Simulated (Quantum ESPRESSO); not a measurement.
## Li: heat capacity C_V against temperature, fitted and tested on a withheld row

This is not the structure that Li takes at ambient pressure and room temperature (bcc); it is a model or a phase of other conditions.

System: Li, 2 Li in the cell, space group P6_3/mmc. Cell as run: a = 2.987, b = 2.987, c = 4.914 Å, angles 90.0, 90.0, 120.0°, 2 atoms. From the study “Li (P6_3/mmc): from the cell to the phonon bands”.

Method: DFT LDA, scalar-relativistic, plane waves, PseudoDojo norm-conserving pseudopotentials (Quantum ESPRESSO 7.5). Settings shared by all rows: cutoff 81 Ry, 16×16×8 k-mesh, Marzari-Vanderbilt occupations, smearing width 0.02 Ry, 4×4×2 q-mesh, acoustic sum rule “crystal”, DOS mesh 17×17×9. These are harmonic frequencies at zero temperature: anharmonic shifts and linewidths and thermal expansion are left out.

Harmonic thermodynamic functions per atom, summed over the density of states scaled to three modes an atom; melting is ignored.

Results; the value marked ? is withheld:

| temperature (K) | heat capacity C_V (J/mol-atom/K) |
| --- | --- |
| 0 | 0.00 |
| 50 | 3.35 |
| 100 | 11.60 |
| 200 | 19.87 |
| 300 | 22.46 |
| 400 | 23.49 |
| 500 | 24.00 |
| 600 | ? |
| 700 | 24.46 |
| 800 | 24.57 |
| 900 | 24.65 |
| 1000 | 24.70 |

Fit the rows given and predict the heat capacity C_V at temperature = 600 K.

**Law.** At high temperature the harmonic heat capacity approaches 3R as C_V = 3R (1 − Θ²/20T² + b/T⁴), a parabola in 1/T², with Θ the second-moment Debye temperature. Only rows above 0.85 × 3R are used. In symbols, C_V = c0 + c1 w + c2 w², w = 10⁴/T², with heat capacity C_V in J/mol-atom/K.

**Fit.** Least squares on 7 rows gives c0 = 24.947, c1 = -24.4249 and c2 = 18.3357.

| temperature (K) | w | computed | fit | computed − fit |
| --- | --- | --- | --- | --- |
| 300 | 0.11111 | 22.46 | 22.459 | 0.001 |
| 400 | 0.0625 | 23.49 | 23.492 | -0.002 |
| 500 | 0.04 | 24.00 | 23.999 | 0.001 |
| 700 | 0.020408 | 24.46 | 24.456 | 0.004 |
| 800 | 0.015625 | 24.57 | 24.570 | 0.000 |
| 900 | 0.012346 | 24.65 | 24.648 | 0.002 |
| 1000 | 0.01 | 24.70 | 24.705 | -0.005 |

The intercept, 24.95, stands against 3R = 24.94 J/(mol K). From the linear term, Θ = √(−20 × 10⁴ c1 / c0) = 443 K.

**Prediction.** At temperature = 600 K, w = 0.027778, so the law predicts 24.283 J/mol-atom/K. The computed value is 24.28 J/mol-atom/K, within one unit of its last digit of the prediction. The row lies between fitted rows, so this is an interpolation. The miss is of the size of the rounding of the printed values.

Wall times in the study that this comes from, which may hold more runs than are used here (LDA, Li, 2 atoms, k-mesh 16×16×8, cutoff 81 Ry), on shared hosts:

| program | run | q-mesh | hardware | wall time |
| --- | --- | --- | --- | --- |
| Quantum ESPRESSO's pw.x | SCF | – | 4 MPI ranks of Arm Neoverse V1 | 12 s |
| Quantum ESPRESSO's ph.x | phonons by linear response | 4×4×2 | 4 MPI ranks of Arm Neoverse V1 | 56 min |
| Quantum ESPRESSO's matdyn.x | phonon density of states | 4×4×2 | 1 thread of Arm Neoverse V1 | 2.8 s |

Each time is that of one step. Some steps read the files of earlier runs, which need not all be listed here.

[Hosts, paths, dates, database ids (printed as entryN), source tags and the programs' standing remarks are cut or masked in the printed files.]
